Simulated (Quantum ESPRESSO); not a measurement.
# Bands by layer and vacuum level of bilayer T-PtS2, part 6 of 8

Aim: the bands that angle-resolved photoemission would see on bilayer T-PtS2, and the vacuum level. Spin–orbit coupling is left out of the bands unless a step names it.

Quantum ESPRESSO 7.5; DFT, PBE, plane waves, ultrasoft GBRV pseudopotentials, scalar-relativistic.

So far. Step 2 (The crystal that the slab is cut from: self-consistent …): At this level the gap is 0.84 eV on the k-mesh of the self-consistent run, which can miss the band edges.

### Step 8. Projected DOS and spectra

projwfc.x splits the states by atom and shell, which the spectra need, since each shell has its own cross section.

The input, projwfc.in:

```
&projwfc
  prefix = 'pes'
  outdir = './tmp'
  filpdos = 'pes'
  ngauss = 0
  degauss = 0.00882
  DeltaE = 0.05
  Emin = -27.89
  Emax = 14.11
/
```

Run with:

```console
$ OMP_NUM_THREADS=1 mpirun -n 8 projwfc.x -in projwfc.in > projwfc.out
```

The program printed:

```text
[banner, memory and clock lines left out]
Program PROJWFC v.7.5 starts

          URL

     ./tmp/pes.save/

     IMPORTANT: XC functional enforced from input :
     Exchange-correlation= PBE
                           (   1   4   3   4   0   0   0)
     Any further DFT definition will be discarded
     Please, verify this is what you really want

     negative rho (up, down):  3.444E-01 0.000E+00

     Gaussian broadening (read from input): ngauss,degauss=   0    0.008820

     Calling projwave ....
     one sub-group per band group will be used

     linear algebra parallelized on   4 procs

  Problem Sizes
  natomwfc =           40
  nx       =           20
  nbnd     =           36
  nkstot   =           19
  npwx     =          894
  nkb      =          108

     Atomic states used for projection
     (read from pseudopotential files):

     state #   1: atom   1 (S  ), wfc  1 (l=0 m= 1)
     state #   2: atom   1 (S  ), wfc  2 (l=1 m= 1)
     state #   3: atom   1 (S  ), wfc  2 (l=1 m= 2)
     state #   4: atom   1 (S  ), wfc  2 (l=1 m= 3)
     state #   5: atom   2 (Pt ), wfc  1 (l=1 m= 1)
     state #   6: atom   2 (Pt ), wfc  1 (l=1 m= 2)
     state #   7: atom   2 (Pt ), wfc  1 (l=1 m= 3)
     state #   8: atom   2 (Pt ), wfc  2 (l=2 m= 1)
     state #   9: atom   2 (Pt ), wfc  2 (l=2 m= 2)
     state #  10: atom   2 (Pt ), wfc  2 (l=2 m= 3)
     state #  11: atom   2 (Pt ), wfc  2 (l=2 m= 4)
     state #  12: atom   2 (Pt ), wfc  2 (l=2 m= 5)
     state #  13: atom   2 (Pt ), wfc  3 (l=0 m= 1)
     state #  14: atom   2 (Pt ), wfc  4 (l=1 m= 1)
     state #  15: atom   2 (Pt ), wfc  4 (l=1 m= 2)
     state #  16: atom   2 (Pt ), wfc  4 (l=1 m= 3)
     state #  17: atom   3 (S  ), wfc  1 (l=0 m= 1)
     state #  18: atom   3 (S  ), wfc  2 (l=1 m= 1)
     state #  19: atom   3 (S  ), wfc  2 (l=1 m= 2)
     state #  20: atom   3 (S  ), wfc  2 (l=1 m= 3)
     state #  21: atom   4 (S  ), wfc  1 (l=0 m= 1)
     state #  22: atom   4 (S  ), wfc  2 (l=1 m= 1)
     state #  23: atom   4 (S  ), wfc  2 (l=1 m= 2)
     state #  24: atom   4 (S  ), wfc  2 (l=1 m= 3)
     state #  25: atom   5 (Pt ), wfc  1 (l=1 m= 1)
     state #  26: atom   5 (Pt ), wfc  1 (l=1 m= 2)
     state #  27: atom   5 (Pt ), wfc  1 (l=1 m= 3)
     state #  28: atom   5 (Pt ), wfc  2 (l=2 m= 1)
     state #  29: atom   5 (Pt ), wfc  2 (l=2 m= 2)
     state #  30: atom   5 (Pt ), wfc  2 (l=2 m= 3)
     state #  31: atom   5 (Pt ), wfc  2 (l=2 m= 4)
     state #  32: atom   5 (Pt ), wfc  2 (l=2 m= 5)
     state #  33: atom   5 (Pt ), wfc  3 (l=0 m= 1)
     state #  34: atom   5 (Pt ), wfc  4 (l=1 m= 1)
     state #  35: atom   5 (Pt ), wfc  4 (l=1 m= 2)
     state #  36: atom   5 (Pt ), wfc  4 (l=1 m= 3)
     state #  37: atom   6 (S  ), wfc  1 (l=0 m= 1)
     state #  38: atom   6 (S  ), wfc  2 (l=1 m= 1)
     state #  39: atom   6 (S  ), wfc  2 (l=1 m= 2)
     state #  40: atom   6 (S  ), wfc  2 (l=1 m= 3)

 k =   0.0000000000  0.0000000000  0.0000000000
==== e(   1) =   -51.87430 eV ====
     psi = 0.247*[#   6]+0.247*[#   7]+0.247*[#  26]+0.247*[#  27]+0.002*[#  15]
          +0.002*[#  16]+0.002*[#  35]+0.002*[#  36]
    |psi|^2 = 1.000
==== e(   2) =   -51.87430 eV ====
     psi = 0.247*[#   6]+0.247*[#   7]+0.247*[#  26]+0.247*[#  27]+0.002*[#  15]
          +0.002*[#  16]+0.002*[#  35]+0.002*[#  36]
    |psi|^2 = 1.000
==== e(   3) =   -51.87429 eV ====
     psi = 0.247*[#   6]+0.247*[#   7]+0.247*[#  26]+0.247*[#  27]+0.002*[#  15]
          +0.002*[#  16]+0.002*[#  35]+0.002*[#  36]
    |psi|^2 = 1.000
==== e(   4) =   -51.87429 eV ====
     psi = 0.247*[#   6]+0.247*[#   7]+0.247*[#  26]+0.247*[#  27]+0.002*[#  15]
          +0.002*[#  16]+0.002*[#  35]+0.002*[#  36]
    |psi|^2 = 1.000
==== e(   5) =   -51.79379 eV ====
     psi = 0.498*[#   5]+0.498*[#  25]
    |psi|^2 = 1.000
==== e(   6) =   -51.79376 eV ====
     psi = 0.498*[#   5]+0.498*[#  25]
    |psi|^2 = 1.000
==== e(   7) =   -13.28330 eV ====
     psi = 0.180*[#  17]+0.180*[#  21]+0.179*[#  13]+0.179*[#  33]+0.118*[#   1]
          +0.118*[#  37]+0.008*[#   2]+0.008*[#  38]+0.007*[#  14]+0.007*[#  34]
          +0.004*[#   8]+0.004*[#  28]+0.003*[#  18]+0.003*[#  22]
    |psi|^2 = 0.999
==== e(   8) =   -13.03347 eV ====
     psi = 0.170*[#  13]+0.170*[#  33]+0.151*[#   1]+0.151*[#  37]+0.140*[#  17]
          +0.140*[#  21]+0.019*[#  18]+0.019*[#  22]+0.010*[#   2]+0.010*[#  38]
          +0.005*[#   8]+0.005*[#  28]+0.004*[#  14]+0.004*[#  34]
    |psi|^2 = 0.998
==== e(   9) =   -11.12804 eV ====
     psi = 0.205*[#   1]+0.205*[#  37]+0.161*[#  14]+0.161*[#  34]+0.125*[#  17]
          +0.125*[#  21]+0.003*[#  13]+0.003*[#  33]+0.003*[#  18]+0.003*[#  22]
          +0.002*[#   5]+0.002*[#  25]
    |psi|^2 = 0.998
==== e(  10) =   -10.68495 eV ====
     psi = 0.199*[#  17]+0.199*[#  21]+0.173*[#   1]+0.173*[#  37]+0.122*[#  14]
          +0.122*[#  34]+0.001*[#   5]+0.001*[#  25]+0.001*[#  18]+0.001*[#  22]

    |psi|^2 = 0.998
==== e(  11) =    -4.74536 eV ====
     psi = 0.196*[#   8]+0.196*[#  28]+0.173*[#  18]+0.173*[#  22]+0.090*[#   2]
          +0.090*[#  38]+0.029*[#   1]+0.029*[#  37]+0.007*[#  17]+0.007*[#  21]
          +0.002*[#  13]+0.002*[#  33]
    |psi|^2 = 0.996
==== e(  12) =    -4.63560 eV ====
     psi = 0.130*[#  11]+0.130*[#  12]+0.130*[#  31]+0.130*[#  32]+0.044*[#   9]
          +0.044*[#  10]+0.044*[#  29]+0.044*[#  30]+0.040*[#  19]+0.040*[#  20]
          +0.040*[#  23]+0.040*[#  24]+0.035*[#   3]+0.035*[#   4]+0.035*[#  39]
          +0.035*[#  40]
    |psi|^2 = 0.993
==== e(  13) =    -4.63560 eV ====
     psi = 0.130*[#  11]+0.130*[#  12]+0.130*[#  31]+0.130*[#  32]+0.044*[#   9]
          +0.044*[#  10]+0.044*[#  29]+0.044*[#  30]+0.040*[#  19]+0.040*[#  20]
          +0.040*[#  23]+0.040*[#  24]+0.035*[#   3]+0.035*[#   4]+0.035*[#  39]
          +0.035*[#  40]
    |psi|^2 = 0.993
==== e(  14) =    -4.61881 eV ====
     psi = 0.130*[#  11]+0.130*[#  12]+0.130*[#  31]+0.130*[#  32]+0.045*[#   9]
          +0.045*[#  10]+0.045*[#  29]+0.045*[#  30]+0.038*[#  19]+0.038*[#  20]
          +0.038*[#  23]+0.038*[#  24]+0.035*[#   3]+0.035*[#   4]+0.035*[#  39]
          +0.035*[#  40]
    |psi|^2 = 0.994
==== e(  15) =    -4.61881 eV ====
     psi = 0.130*[#  11]+0.130*[#  12]+0.130*[#  31]+0.130*[#  32]+0.045*[#   9]
          +0.045*[#  10]+0.045*[#  29]+0.045*[#  30]+0.038*[#  19]+0.038*[#  20]
          +0.038*[#  23]+0.038*[#  24]+0.035*[#   3]+0.035*[#   4]+0.035*[#  39]
          +0.035*[#  40]
    |psi|^2 = 0.994
==== e(  16) =    -3.95663 eV ====
     psi = 0.258*[#   8]+0.258*[#  28]+0.124*[#   2]+0.124*[#  38]+0.065*[#  18]
          +0.065*[#  22]+0.034*[#  17]+0.034*[#  21]+0.015*[#   1]+0.015*[#  37]
[...]
+0.035*[#  40]
[...]
+0.035*[#  40]
[...]
+0.001*[#   4]+0.001*[#  39]+0.001*[#  40]
[...]
+0.005*[#  24]
[...]
+0.006*[#  40]
[...]
+0.004*[#  24]
[...]
+0.002*[#  15]+0.002*[#  16]+0.002*[#  35]+0.002*[#  36]
[...]
+0.001*[#  35]+0.001*[#  36]
[...]
+0.002*[#  36]
[...]
+0.004*[#  38]
[...]
k =   0.0000000000  0.1924500893  0.0000000000
[...]
psi = 0.248*[#   6]+0.248*[#   7]+0.248*[#  26]+0.248*[#  27]
[...]
psi = 0.248*[#   6]+0.248*[#   7]+0.248*[#  26]+0.248*[#  27]
[...]
psi = 0.498*[#   5]+0.498*[#  25]
[...]
psi = 0.498*[#   5]+0.498*[#  25]
[...]
+0.001*[#  40]
[...]
+0.001*[#  15]+0.001*[#  16]+0.001*[#  35]+0.001*[#  36]
[...]
+0.005*[#  29]+0.005*[#  30]+0.003*[#  13]+0.003*[#  33]
[...]
+0.004*[#   1]+0.004*[#  37]+0.003*[#  17]+0.003*[#  21]
[...]
+0.004*[#  29]+0.004*[#  30]+0.001*[#  13]+0.001*[#  33]
[...]
+0.003*[#  35]+0.003*[#  36]+0.002*[#   2]+0.002*[#  38]
[...]
+0.003*[#   8]+0.003*[#  28]
[...]
+0.004*[#  18]+0.004*[#  22]+0.002*[#  17]+0.002*[#  21]
[...]
+0.002*[#   3]+0.002*[#   4]+0.002*[#  39]+0.002*[#  40]
[...]
k =   0.0000000000  0.2886751340  0.0000000000
[...]
psi = 0.248*[#   6]+0.248*[#   7]+0.248*[#  26]+0.248*[#  27]
[...]
psi = 0.248*[#   6]+0.248*[#   7]+0.248*[#  26]+0.248*[#  27]
[...]
psi = 0.497*[#   5]+0.497*[#  25]
[...]
psi = 0.498*[#   5]+0.498*[#  25]
[...]
+0.002*[#  16]+0.002*[#  35]+0.002*[#  36]+0.002*[#  37]
[...]
+0.002*[#  29]+0.002*[#  30]+0.002*[#  17]+0.002*[#  21]
[...]
+0.002*[#  29]+0.002*[#  30]+0.002*[#  18]+0.002*[#  22]
[...]
+0.005*[#   2]+0.005*[#  38]
[...]
k =   0.0000000000  0.3849001786  0.0000000000
[...]
psi = 0.248*[#   6]+0.248*[#   7]+0.248*[#  26]+0.248*[#  27]
[...]
psi = 0.497*[#   5]+0.497*[#  25]
[...]
psi = 0.497*[#   5]+0.497*[#  25]
[...]
+0.002*[#  18]+0.002*[#  22]
[...]
k =   0.0000000000  0.4811252233  0.0000000000
[...]
psi = 0.496*[#   5]+0.496*[#  25]
[...]
psi = 0.496*[#   5]+0.496*[#  25]
[...]
k =   0.0000000000 -0.5773502679  0.0000000000
[...]
psi = 0.495*[#   5]+0.495*[#  25]+0.001*[#  14]+0.001*[#  34]
[...]
psi = 0.496*[#   5]+0.496*[#  25]
[...]
+0.002*[#  22]
[...]
+0.028*[#  32]
[...]
+0.030*[#  32]
[...]
+0.011*[#  36]
[...]
+0.003*[#  32]
[...]
+0.002*[#  36]
[...]
+0.008*[#  32]
[...]
psi = 0.1
[... cut ...]
[...]
+0.003*[#  12]+0.003*[#  31]+0.003*[#  32]
[...]
k =   0.1666666667  0.3849001786  0.0000000000
[...]
+0.001*[#  22]
[...]
psi = 0.248*[#   6]+0.248*[#   7]+0.248*[#  26]+0.248*[#  27]
[...]
+0.001*[#  16]+0.001*[#  35]+0.001*[#  36]
[...]
+0.001*[#  16]+0.001*[#  35]+0.001*[#  36]
[...]
psi = 0.497*[#   5]+0.497*[#  25]
[...]
psi = 0.496*[#   5]+0.496*[#  25]
[...]
+0.002*[#   2]+0.002*[#  38]
[...]
+0.002*[#  21]+0.002*[#  28]
[...]
+0.002*[#  17]+0.002*[#  21]
[...]
+0.004*[#  35]+0.004*[#  36]+0.003*[#  13]+0.003*[#  33]
[...]
+0.003*[#  17]+0.003*[#  21]+0.003*[#  18]+0.003*[#  22]
[...]
+0.005*[#  35]+0.005*[#  36]+0.002*[#   1]+0.002*[#  37]
[...]
+0.002*[#  37]+0.002*[#   8]+0.002*[#  28]
[...]
+0.005*[#  21]+0.003*[#   1]+0.003*[#  37]
[...]
+0.004*[#   1]+0.004*[#  37]+0.001*[#  13]+0.001*[#  33]
[...]
+0.003*[#  29]+0.003*[#  30]
[...]
+0.002*[#  29]+0.002*[#  30]+0.002*[#  14]+0.002*[#  34]
[...]
+0.003*[#  13]+0.003*[#  33]+0.002*[#  14]+0.002*[#  34]
[...]
+0.001*[#  33]+0.001*[#  34]
[...]
psi = 0.063*[#   3]+0.063*[#   4]+0.063*[#  39]+0.063*[#  40]+0.063*[#   9]
[...]
+0.004*[#  13]+0.004*[#  33]+0.001*[#  14]+0.001*[#  34]
[...]
psi = 0.075*[#  19]+0.075*[#  20]+0.075*[#  23]+0.075*[#  24]+0.059*[#   9]
[...]
+0.004*[#  15]+0.004*[#  16]+0.004*[#  35]+0.004*[#  36]
[...]
psi = 0.110*[#   2]+0.110*[#  38]+0.056*[#  19]+0.056*[#  20]+0.056*[#  23]
[...]
+0.001*[#  35]+0.001*[#  36]
[...]
psi = 0.136*[#  18]+0.136*[#  22]+0.057*[#   3]+0.057*[#   4]+0.057*[#  39]
[...]
+0.002*[#  35]+0.002*[#  36]
[...]
psi = 0.228*[#  13]+0.228*[#  33]+0.027*[#  19]+0.027*[#  20]+0.027*[#  23]
[...]
+0.003*[#  32]+0.001*[#  17]+0.001*[#  21]
    |psi|^2 = 0.804
==== e(  34) =     7.74960 eV ====
     psi = 0.218*[#  13]+0.218*[#  33]+0.031*[#  19]+0.031*[#  20]+0.031*[#  23]
[...]
+0.003*[#  11]+0.003*[#  12]+0.003*[#  31]+0.003*[#  32]+0.002*[#   1]
          +0.002*[#  18]+0.002*[#  22]+0.002*[#  37]
    |psi|^2 = 0.826
==== e(  35) =     8.44562 eV ====
     psi = 0.051*[#  14]+0.051*[#  34]+0.030*[#  13]+0.030*[#  33]+0.020*[#  15]
          +0.020*[#  16]+0.020*[#  35]+0.020*[#  36]+0.017*[#   1]+0.017*[#  37]
          +0.007*[#   3]+0.007*[#   4]+0.007*[#  39]+0.007*[#  40]+0.005*[#  19]
          +0.005*[#  20]+0.005*[#  23]+0.005*[#  24]+0.004*[#   2]+0.004*[#  38]
          +0.004*[#  17]+0.004*[#  21]+0.004*[#  18]+0.004*[#  22]+0.001*[#  11]
          +0.001*[#  12]+0.001*[#  31]+0.001*[#  32]
    |psi|^2 = 0.352
==== e(  36) =     8.57721 eV ====
     psi = 0.045*[#  14]+0.045*[#  34]+0.026*[#  13]+0.026*[#  33]+0.018*[#  15]
          +0.018*[#  16]+0.018*[#  35]+0.018*[#  36]+0.013*[#   1]+0.013*[#  37]
          +0.007*[#   3]+0.007*[#   4]+0.007*[#  39]+0.007*[#  40]+0.003*[#  19]
          +0.003*[#  20]+0.003*[#  23]+0.003*[#  24]+0.003*[#  18]+0.003*[#  22]
          +0.001*[#   2]+0.001*[#  38]
    |psi|^2 = 0.294

 k =   0.1666666667  0.4811252233  0.0000000000
==== e(   1) =   -51.89306 eV ====
     psi = 0.247*[#   6]+0.247*[#   7]+0.247*[#  26]+0.247*[#  27]
    |psi|^2 = 1.000
==== e(   2) =   -51.89305 eV ====
     psi = 0.248*[#   6]+0.248*[#   7]+0.248*[#  26]+0.248*[#  27]
    |psi|^2 = 1.000
==== e(   3) =   -51.88245 eV ====
     psi = 0.247*[#   6]+0.247*[#   7]+0.247*[#  26]+0.247*[#  27]
    |psi|^2 = 1.000
==== e(   4) =   -51.88244 eV ====
     psi = 0.247*[#   6]+0.247*[#   7]+0.247*[#  26]+0.247*[#  27]
    |psi|^2 = 1.000
==== e(   5) =   -51.79100 eV ====
     psi = 0.496*[#   5]+0.496*[#  25]
```

Run time: 1.6 s. Hardware: 8 MPI ranks of Arm Neoverse N1, shared host; 12 s of CPU time.

This step gave:

- gap from the DOS mesh: 0.911 eV
- share of occupied states in no projected shell: 0.0055 of the occupied states in the window

The DOS has structure finer than the step of the table below, so its rows give means over 0.5 eV, whole bins alone (the curve runs from -16.8 to 5.14 eV). Peaks (eV: height): total -12.86: 13.1, -5.96: 10.8, -4.26: 9.32, -2.76: 12.3; Pt 5d -5.96: 5.98, -4.26: 4.57, -2.86: 8.45, 1.94: 2.5; S 3p -5.96: 4.14, -1.46: 4.44, -0.96: 5.79, 1.94: 5.37; S 3s -12.86: 9.38; Pt 6p -12.86: 2.34, -5.96: 0.441, -4.26: 0.372.

The DOS by E, zero at the valence-band maximum; means over each step; values in states/eV/cell:

| E (eV) | total | Pt 5d | S 3p | S 3s | Pt 6p | Pt 6s |
| --- | --- | --- | --- | --- | --- | --- |
| -15.5 | 1.1e-4 | 0 | 0 | 6.8e-5 | 3.5e-6 | 4.0e-5 |
| -15.0 | 0.295 | 0.00212 | 0.00891 | 0.168 | 0.0281 | 0.0870 |
| -14.5 | 1.20 | 0.0105 | 0.0486 | 0.660 | 0.216 | 0.260 |
| -14.0 | 1.51 | 0.0264 | 0.0543 | 0.851 | 0.385 | 0.196 |
| -13.5 | 2.72 | 0.199 | 0.0611 | 1.73 | 0.547 | 0.174 |
| -13.0 | 7.41 | 0.787 | 0.0645 | 5.28 | 1.20 | 0.0819 |
| -12.5 | 2.84 | 0.256 | 0.0154 | 2.09 | 0.476 | 0.00340 |
| -12.0 | 0.0162 | 3.6e-4 | 4.2e-5 | 0.0121 | 0.00364 | 1.6e-5 |
| -11.5 | 0 | 0 | 0 | 0 | 0 | 0 |
| -11.0 | 0 | 0 | 0 | 0 | 0 | 0 |
| -10.5 | 0 | 0 | 0 | 0 | 0 | 0 |
| -10.0 | 0 | 0 | 0 | 0 | 0 | 0 |
| -9.5 | 0 | 0 | 0 | 0 | 0 | 0 |
| -9.0 | 0 | 0 | 0 | 0 | 0 | 0 |
| -8.5 | 0 | 0 | 0 | 0 | 0 | 0 |
| -8.0 | 0 | 0 | 0 | 0 | 0 | 0 |
| -7.5 | 0.0719 | 0.0201 | 0.0393 | 0.00132 | 1.8e-4 | 0.0104 |
| -7.0 | 1.71 | 0.486 | 0.919 | 0.0389 | 0.0190 | 0.238 |
| -6.5 | 5.04 | 2.05 | 2.34 | 0.0961 | 0.176 | 0.338 |
| -6.0 | 9.02 | 4.98 | 3.44 | 0.102 | 0.350 | 0.0968 |
| -5.5 | 5.33 | 2.25 | 2.35 | 0.257 | 0.187 | 0.242 |
| -5.0 | 3.94 | 1.69 | 1.72 | 0.161 | 0.144 | 0.195 |
| -4.5 | 7.14 | 3.64 | 2.77 | 0.294 | 0.261 | 0.129 |
| -4.0 | 5.84 | 3.65 | 1.74 | 0.166 | 0.177 | 0.0677 |
| -3.5 | 1.88 | 1.16 | 0.570 | 0.0296 | 0.0819 | 0.0259 |
| -3.0 | 7.28 | 4.86 | 1.79 | 0.126 | 0.200 | 0.256 |
| -2.5 | 5.32 | 2.68 | 2.02 | 0.199 | 0.173 | 0.216 |
| -2.0 | 5.20 | 1.90 | 2.84 | 0.146 | 0.225 | 0.0543 |
| -1.5 | 5.90 | 1.84 | 3.65 | 0.110 | 0.232 | 0.0337 |
| -1.0 | 6.21 | 1.50 | 4.35 | 0.0582 | 0.246 | 0.0165 |
| -0.5 | 1.53 | 0.334 | 1.10 | 0.0286 | 0.0532 | 0.00601 |
| 0.0 | 0.612 | 0.0946 | 0.474 | 0.0196 | 0.0172 | 0.00291 |
| 0.5 | 0.0122 | 0.00431 | 0.00569 | 0.00131 | 6.8e-4 | 4.8e-5 |
| 1.0 | 2.24 | 0.787 | 1.12 | 0.186 | 0.0828 | 0.00923 |
| 1.5 | 5.12 | 1.62 | 2.91 | 0.265 | 0.155 | 0.0280 |
| 2.0 | 7.01 | 2.09 | 4.41 | 0.207 | 0.125 | 0.0319 |
| 2.5 | 1.61 | 0.476 | 1.06 | 0.0321 | 0.0177 | 0.00172 |
| 3.0 | 0.00876 | 0.00251 | 0.00614 | 0 | 2.4e-5 | 0 |
| 3.5 | 0 | 0 | 0 | 0 | 0 | 0 |
| 4.0 | 0 | 0 | 0 | 0 | 0 | 0 |
| 4.5 | 0.0764 | 5.1e-4 | 0.00791 | 0.00420 | 0.00499 | 0.0175 |

Sums over each group's atoms; a table of it gives point samples, which can step over narrow peaks. Table of DOS of the group by E, zero at the valence-band maximum; 7 of 14 lines; values in states/eV:

| E (eV) | layer 2: Pt 5d | other layers: Pt 5d | layer 1: S 3p | other layers: S 3p | layer 3: S 3p | middle: S 3p | layer 1: S 3s |
| --- | --- | --- | --- | --- | --- | --- | --- |
| -16 | 0 | 0 | 0 | 0 | 0 | 0 | 0 |
| -15 | 9.2e-4 | 9.2e-4 | 0.00230 | 0.00230 | 0.00129 | 0.00129 | 0.0298 |
| -14 | 0.0126 | 0.0126 | 0.0129 | 0.0129 | 0.0142 | 0.0142 | 0.173 |
| -13 | 0.408 | 0.408 | 0.0148 | 0.0148 | 0.0175 | 0.0175 | 1.56 |
| -12 | 2.1e-5 | 2.1e-5 | 0 | 0 | 3.1e-6 | 3.1e-6 | 4.4e-4 |
| -11 | 0 | 0 | 0 | 0 | 0 | 0 | 0 |
| -10 | 0 | 0 | 0 | 0 | 0 | 0 | 0 |
| -9 | 0 | 0 | 0 | 0 | 0 | 0 | 0 |
| -8 | 0 | 0 | 0 | 0 | 0 | 0 | 0 |
| -7 | 0.249 | 0.249 | 0.209 | 0.209 | 0.267 | 0.267 | 0.0108 |
| -6 | 2.67 | 2.67 | 0.900 | 0.900 | 0.947 | 0.947 | 0.0325 |
| -5 | 0.797 | 0.797 | 0.436 | 0.436 | 0.369 | 0.369 | 0.0377 |
| -4 | 1.83 | 1.83 | 0.378 | 0.378 | 0.437 | 0.437 | 0.0281 |
| -3 | 2.52 | 2.52 | 0.401 | 0.401 | 0.512 | 0.512 | 0.0298 |
| -2 | 0.989 | 0.989 | 0.795 | 0.795 | 0.678 | 0.678 | 0.0460 |
| -1 | 0.803 | 0.803 | 1.34 | 1.34 | 1.06 | 1.06 | 0.00674 |
| 0 | 0.0476 | 0.0476 | 0.0880 | 0.0880 | 0.162 | 0.162 | 0.00299 |
| 1 | 0.432 | 0.432 | 0.380 | 0.380 | 0.230 | 0.230 | 0.0302 |
| 2 | 1.12 | 1.12 | 1.15 | 1.15 | 1.21 | 1.21 | 0.0578 |
| 3 | 2.6e-4 | 2.6e-4 | 3.0e-4 | 3.0e-4 | 3.2e-4 | 3.2e-4 | 0 |
| 4 | 0 | 0 | 0 | 0 | 0 | 0 | 0 |
| 5 | 0.0159 | 0.0159 | 0.0853 | 0.0853 | 0.0848 | 0.0848 | 0.0267 |

This run's widths, added to any smearing of the DOS itself: Gaussian 0.45 eV, Lorentzian 0.2 eV plus 0.05 an eV of depth. Intensity against binding energy, zero at the valence-band maximum; values in % of the maximum within 13 eV:

| binding energy (eV) | 21.2 eV | 100 eV | 400 eV | 1486.7 eV | 8047.8 eV |
| --- | --- | --- | --- | --- | --- |
| -1 | 1.97 | 2.34 | 2.63 | 1.68 | 1.57 |
| 0 | 10.4 | 13.3 | 15.9 | 7.17 | 6.06 |
| 1 | 62.4 | 78.4 | 89.9 | 43.4 | 37.1 |
| 2 | 65.4 | 75.5 | 83.0 | 54.9 | 51.3 |
| 3 | 89.5 | 88.4 | 87.4 | 89.9 | 89.9 |
| 4 | 79.6 | 81.1 | 82.1 | 78.4 | 77.2 |
| 5 | 64.3 | 70.7 | 75.9 | 59.7 | 58.3 |
| 6 | 90.0 | 94.4 | 98.2 | 83.7 | 81.6 |
| 7 | 26.7 | 30.2 | 33.8 | 23.6 | 23.4 |
| 8 | 4.88 | 5.83 | 6.69 | 4.80 | 4.76 |
| 9 | 2.11 | 3.04 | 3.84 | 2.58 | 2.59 |
| 10 | 1.23 | 2.69 | 3.91 | 2.31 | 2.37 |
| 11 | 0.826 | 3.99 | 6.63 | 3.46 | 3.63 |
| 12 | - | 13.7 | 24.5 | 11.9 | 12.6 |
| 13 | - | 44.1 | 80.0 | 38.6 | 41.0 |
| 14 | - | 17.8 | 33.6 | 15.6 | 17.6 |
| 15 | - | 6.47 | 12.3 | 5.65 | 6.63 |
| 16 | - | 2.17 | 3.91 | 1.89 | 2.12 |

(Part 6 of 8 ends here.)

[Logs are printed without paths, hosts, clocks, repeated set-up lines and the standing remarks that a program may print on its own settings, such as how far it seeks lower states.]

[Hosts, paths, dates, database ids (printed as entryN), source tags and the programs' standing remarks are cut or masked in the printed files.]

[Maps of the electrostatic potential energy from the unnamed code leave out the sawtooth potential of an applied field or a dipole correction, so their vacuum need not be flat; work functions include it.]
